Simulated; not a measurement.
Computed results, one entry a study.

## Localised basis functions on ionic liquid ethylammonium methanesulfonate on Au(111) at 450 K (112 atoms)

The cell holds 112 atoms: 36 Au, 12 C, 4 N, 44 H, 4 S and 12 O. Cell: a = 8.655 Å, b = 9.994 Å, c = 16.069 Å, α = 90.0°, β = 90.0°, γ = 90.0°. It derives from Au (Au(111), 3 layers of 3 x 4 atoms, a = 4.08 A). 4 ethylammonium, 4 methanesulfonate placed at random, at 1.24 g/cm^3, on a fixed slab of Au(111), 3 layers of 3 x 4 atoms, a = 4.08 A, filling the gap to the slab's periodic image; overlaps pushed apart, then 10 ps at 700 K with 12-6 metals of Heinz, Vaia, Farmer and Naik (J. Phys. Chem. C 112, 17281 (2008)); MMFF94 bonds, angles, torsions, charges and radii (Halgren, J. Comput. Chem. 17, 490 (1996)) in harmonic and 12-6 forms; charges of ions scaled by 0.8. Snapshot after 30 ps at 450 K and fixed volume. Regions: solid, 36 atoms (36 Au); liquid, 76 atoms (12 C, 4 N, 44 H, 4 S and 12 O). The structure's axis is c.

- method: Kohn-Sham DFT, PBE+D4, PAW (set soft_2, large core), plane waves (and 2 further levels or steps)
- program: unnamed code
- settings of one run: cutoff 420 eV, 2×2×1 k-mesh, Gaussian occupations, smearing width 0.05 eV
- cost: 6 runs, 16 min in all on 8 threads of Arm Neoverse V1, shared host (the runs of this entry)
- notes: The program’s warnings: datasets by core. The pressure of 3.0 GPa is that of one thermal frame, in which the classical model’s bond lengths enter as well as the volume, without the kinetic term and with the strain of bonds inside molecules. The levels lack spin–orbit coupling, which is large for the heavy elements here.
- free energy per atom: -3547.2768 eV/atom
- pressure: 2.961 GPa
- r.m.s. force component: 0.988 eV/Å
- wall time of the 5 DFT runs: 16 min

Against plane waves at 420 eV, the forces differ by 5.2 meV/Å (0.53 %) with support functions medium. Scf.algorithm = "density_mixing" had no effect here: forces stay within 0.002 meV/Å and the energy within 0.002 meV/atom.

[Hosts, paths, dates, database ids (printed as entryN), source tags and the programs' standing remarks are cut or masked in the printed files.]

[The MMFF94 radii named for the starting cell were scaled by 0.96; in molecules described by MMFF94, hydrogen bound to N, O or S took a small fixed 12-6 site in their place.]
